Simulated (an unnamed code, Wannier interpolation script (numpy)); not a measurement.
# YRh: cost and accuracy of the Hall conductivities, part 2 of 2

Cheaper and tighter settings are run for YRh. Which results move, and what do they cost?

unnamed code; LDA, plane waves, spinors with spin–orbit coupling; Wannier interpolation.

So far. Step 8 (Self-consistent run, the unnamed code): The run, held to time reversal, converged; its Fermi energy lies at 15.30 eV on this program's zero. Step 8 (Self-consistent run, the unnamed code): Against the run before, the free energy moves by -19 meV an atom.

## 9. The Wannier set

Level of this step: LDA plane-wave DFT on spinors with spin-orbit coupling, PAW potentials; Wannier functions (unnamed code).

The Wannier step is made anew for this run.

Trial orbitals: Y 5s, Y 5p, Y 4d, Rh 5s, Rh 5p and Rh 4d (36 spinor functions). The windows are counted from the Fermi energy of the run before: outer to 34.0 eV above it, frozen to 4.0 eV.

The input, input.yaml:

```yaml
crystal:
  lattice:
    - [3.407, 0.0, 0.0]
    - [0.0, 3.407, 0.0]
    - [0.0, 0.0, 3.407]
  atoms:
    - { symbol: "Y", position: [0.5, 0.5, 0.5] }
    - { symbol: Rh, position: [0.0, 0.0, 0.0] }
kpoints:
  mp_grid: { grid: [8, 8, 8] }
scf:
  occupations: { method: fermi_dirac, width: 0.05 }
  n_extra_bands: 26
  max_iter: 120
hamiltonian:
  xc: lda
magnetization:
  noncollinear: true
  spin_orbit: true
checkpoint:
  read: ck
output:
  wannier:
    kmesh: [5, 5, 5]
    projections:
      - { species: "Y", l: s, shell: 5 }
      - { species: "Y", l: p, shell: 5 }
      - { species: "Y", l: d, shell: 4 }
      - { species: Rh, l: s, shell: 5 }
      - { species: Rh, l: p, shell: 5 }
      - { species: Rh, l: d, shell: 4 }
    seedname: w
    disentanglement:
      window: [9.28, 49.32]
      frozen_window: [9.28, 19.3]
      conv_tol: 1.0e-07
      mix: 0.5
    minimise: true
    conv_tol: 1.0e-05
    max_iter: 1500
    write_tb: true
```

The run is started by

```console
> dft run input.yaml --threads 4 --pin off --max-ram 9216MiB --backend cpu --events-out ev --progress --plain --runs-dir out
```

Numbers of over 12 decimals in the logs are rounded to 6 here.

What it wrote:

```text
[...]
Crystal: 2 atoms, lattice volume = 39.547 Å³
Basis set: ecut = 420 eV, 751 PW (Γ)
Bands: 54, of which v1, the nominal top of the filled ones, is band 28 counted from 1 (27 counted from 0)
Symmetry: 48 space group operations + 48 with time reversal
[...]
k-points: 35 of 512
Projection manifold: j_resolved (fully-relativistic pseudo-atomic orbitals)
[...]
k-point 2: bands = [... 24 lower, 13.6087, 13.6087, 13.8776, 13.8776, 16.7011, 16.7011, 17.4735, 17.4735, ... 22 higher]
  k-point 34: bands = [... 24 lower, 14.3844, 14.3844, 14.3844, 14.3844, 14.6959, 14.6959, 14.6959, 14.6959, ... 22 higher]
Wannier search: line search 1 of at most 1500: gauge-dependent spread (as the search counts it) 23.6860390 Å², largest recent change 1.3e1 Å² and fall left 9.8e-2 Å² against conv_tol 1.0e-5 Å², 0 stops escaped
[key lines of the parts left out:]
SCF converged after 3 iterations
Magnetization: |M| = 0.0000 μB,  M = (+0.0000, +0.0000, +0.0000) μB
Free energy (F): -10028.246959 eV
Fermi energy:    15.301755 eV
```

Wall time 7.8 s (4 threads of AMD EPYC 9R45 (Zen 5), shared host); peak memory 0.79 GiB; 21 s of CPU time.

Read from the output:

- gauge-invariant spread: 38.04 Å²
- total spread: 45.60 Å²
- line searches of the spread: 37
- subspace iterations: 164
- mean miss of frozen states between mesh points: 0.002823 eV

## 10. Berry-phase sums

The script again builds its own model from the overlaps and sums it.

The input, berry.in:

```
seed = w
model = projections
fermi_energy = 15.30172
temperature = 300
threads = 4
electrons = 12
meshes = 25 25 25  50 50 50  75 75 75
reduce_mesh = true
outer_window = 9.28 48.20
frozen_window = 9.28 19.30
subspace_iterations = 15
spread_steps = 150
start = atomic
broadening = 0.1
bands_file = bands.tsv
path = 0 0 0  0 0.5 0  0.5 0.5 0  0 0 0  0.5 0.5 0.5  0 0.5 0
check_window = 1.5
```

The run is started by

```console
> python berry.py berry.in
```

What it wrote:

```text
Wannier interpolation of Berry-phase quantities

 bands 84, functions 36, k-points 125 (5 5 5), neighbours 6
 states in the outer window: 60 to 66; frozen: 16 to 22
 subspace: Omega_I = 38.5749 A^2 after 15 iterations; least singular value of the projections 2.99e-02; spread descent 150 steps; share on the trial orbitals 0.9896
 total spread 46.7795 A^2
   n      centre (A)                     spread (A^2)
   1    0.7593    1.7033    1.7035     1.5916
   2    2.6491    1.7043    1.7034     1.5919
   3    1.7035    1.7034    0.7585     1.5923
   4    1.7035    1.7036    2.6484     1.5931
   5    2.6483    1.7027    1.7034     1.5929
   6    0.7576    1.7037    1.7034     1.5907
[...]
sums are averaged over 96 operations of the point group (48 with time reversal)
 Fermi level of the model for 12 electrons at 300 K: 15.3102 eV (+8 meV from the typed one)

 bands on the path within 1.5 eV of the Fermi level: miss against the run's own, r.m.s. 15.4 meV, largest 50 meV (658 levels)
 model ready after 16 s

 anomalous Hall conductivity at the Fermi level (S/cm)
   mesh            T = 0: yz          zx          xy    |  T: yz          zx          xy       seconds   points summed
   25   25   25          0.0         0.0         0.0  |         0.0         0.0         0.0       5.9     15625
   50   50   50          0.0         0.0         0.0  |         0.0         0.0         0.0       2.6      7000
   75   75   75          0.0         0.0         0.0  |         0.0         0.0         0.0       5.4     15000
 mesh 25 25 25: spin Hall z:xy x:yz y:zx    1299.1    1299.1    1299.1; orbital    1265.7    1265.7    1265.7; Nernst   0.000   0.000   0.000
 mesh 50 50 50: spin Hall z:xy x:yz y:zx    1536.9    1536.9    1536.9; orbital    1238.8    1238.8    1238.8; Nernst   0.000   0.000   0.000
 mesh 75 75 75: spin Hall z:xy x:yz y:zx     857.7     857.7     857.7; orbital    1303.1    1303.1    1303.1; Nernst   0.000   0.000   0.000
 largest part removed by the averaging on the shifted mesh 25 25 25 (noise of model and mesh): ahc 18, shc 777, ohc 119

 at the Fermi level, T = 300 K: states below 12.000, density of states 1.033 /eV a cell
[...]
plasma energies xx yy zz (eV):    4.189    4.189    4.189
[...]
spin Hall conductivity ((hbar/e) S/cm); rows current, columns field
   x         0.0        0.0        0.0
             0.0        0.0      857.7
             0.0     -857.7        0.0
   y         0.0        0.0     -857.7
             0.0        0.0        0.0
           857.7        0.0        0.0
   z         0.0      857.7        0.0
          -857.7        0.0        0.0
             0.0        0.0        0.0
 orbital (atom-centred) Hall conductivity ((hbar/e) S/cm); rows current, columns field
   x         0.0        0.0        0.0
             0.0        0.0     1303.1
             0.0    -1303.1        0.0
   y         0.0        0.0    -1303.1
             0.0        0.0        0.0
          1303.1        0.0        0.0
   z         0.0     1303.1        0.0
         -1303.1        0.0        0.0
             0.0        0.0        0.0
[...]
done after 30 s
```

Run time: 30 s. Hardware: 4 threads; peak memory 0.58 GiB; 76 s of CPU time.

The model follows the run's bands within 1.5 eV of the Fermi energy to 15 meV r.m.s. and 50 meV at worst, inside the 50 and 400 meV that were set as limits.

On the meshes from coarse to fine the spin Hall component z:xy at 300 K reads 1299, 1537 and 858 (hbar/e) S/cm. The last step changes it by about 79 %, so the sum is not converged.

## 11. Trends

```
                             run  spin Hall conductivity ((hbar/e) S/cm)  miss along the path near the Fermi energy, r.m.s. (eV)  core-minutes
420 eV, SCF 6×6×6, Wannier 4×4×4                                    1258                                                  0.0236           1.5
420 eV, SCF 8×8×8, Wannier 5×5×5                                     858                                                  0.0154           2.7
```

The runs together, line z:xy. The spin Hall conductivity, z:xy by shift of the Fermi energy, zero at the neutral filling; values in (hbar/e) S/cm:

```
shift of the Fermi energy (eV)  420 eV, SCF 6×6×6, Wannier 4×4×4  420 eV, SCF 8×8×8, Wannier 5×5×5
                         -1.50                               593                               594
                         -1.40                               334                               368
                         -1.30                               152                               168
                         -1.20                              94.9                               107
                         -1.10                              67.4                              76.3
                         -1.00                              44.7                              50.9
                         -0.90                              75.3                              64.6
                         -0.80                               110                               111
                         -0.65                               175                               175
                         -0.55                               187                               178
                         -0.45                               174                               181
                         -0.35                               210                               228
                         -0.25                               315                               326
                         -0.15                               564                               488
                         -0.05                              1040                               750
                          0.00                              1258                               858
                          0.05                              1171                               832
                          0.15                               562                               514
                          0.25                               335                               328
                          0.35                               241                               241
                          0.45                               206                               211
                          0.55                               187                               199
                          0.65                               179                               197
                          0.80                               180                               202
                          0.90                               187                               204
                          1.00                               189                               204
                          1.10                               180                               201
                          1.20                               163                               192
                          1.30                               148                               172
                          1.40                               134                               138
                          1.50                               121                               104
```

## 12. Outcome

```yaml
spin_hall_conductivity_z_xy_420_ev_scf_6x6x6_wannier_4x4x4: 1258 (hbar/e) S/cm, in doubt
spin_hall_conductivity_z_xy_420_ev_scf_8x8x8_wannier_5x5x5: 858 (hbar/e) S/cm, in doubt
```

**Reading.** Runs whose values don't stand are left out. From the first to the last of the runs compared the spin Hall conductivity goes from 1258 to 858 (hbar/e) S/cm, at 1.8 times the cost; the last two runs differ by about 400, less than the last mesh step of their own sums (679), so at the Fermi energy no effect of these settings is shown. In doubt for 420 eV, SCF 6×6×6, Wannier 4×4×4: the spin Hall value (not converged in the mesh). In doubt for 420 eV, SCF 8×8×8, Wannier 5×5×5: the spin Hall value (not converged in the mesh; on the coarsest mesh the averaging over the point group removed a part that isn't small against it). The key l_leaves_out is set in some of the runs alone, so the orbital Hall values in their logs rest on different operators. Some of the Wannier steps also ran the program's own minimisation, which adds to their cost and isn't used in the sums. Only the intrinsic part is computed; wherever there are carriers, scattering adds side-jump and skew parts of either sign.

[Logs and program files are shortened in this print: banners, set-up blocks, solver, clock and traceback lines can be left out without a mark of their own.]

[Logs are printed without paths, hosts, clocks, repeated set-up lines and the standing remarks that a program may print on its own settings, such as how far it seeks lower states.]

[Hosts, paths, dates, database ids (printed as entryN), source tags and the programs' standing remarks are cut or masked in the printed files.]

[Where a cell is said to come from a database of computed structures, the database is the Materials Project.]

[Lattice constants of own cells that a recipe calls measured were typed without a cited source.]
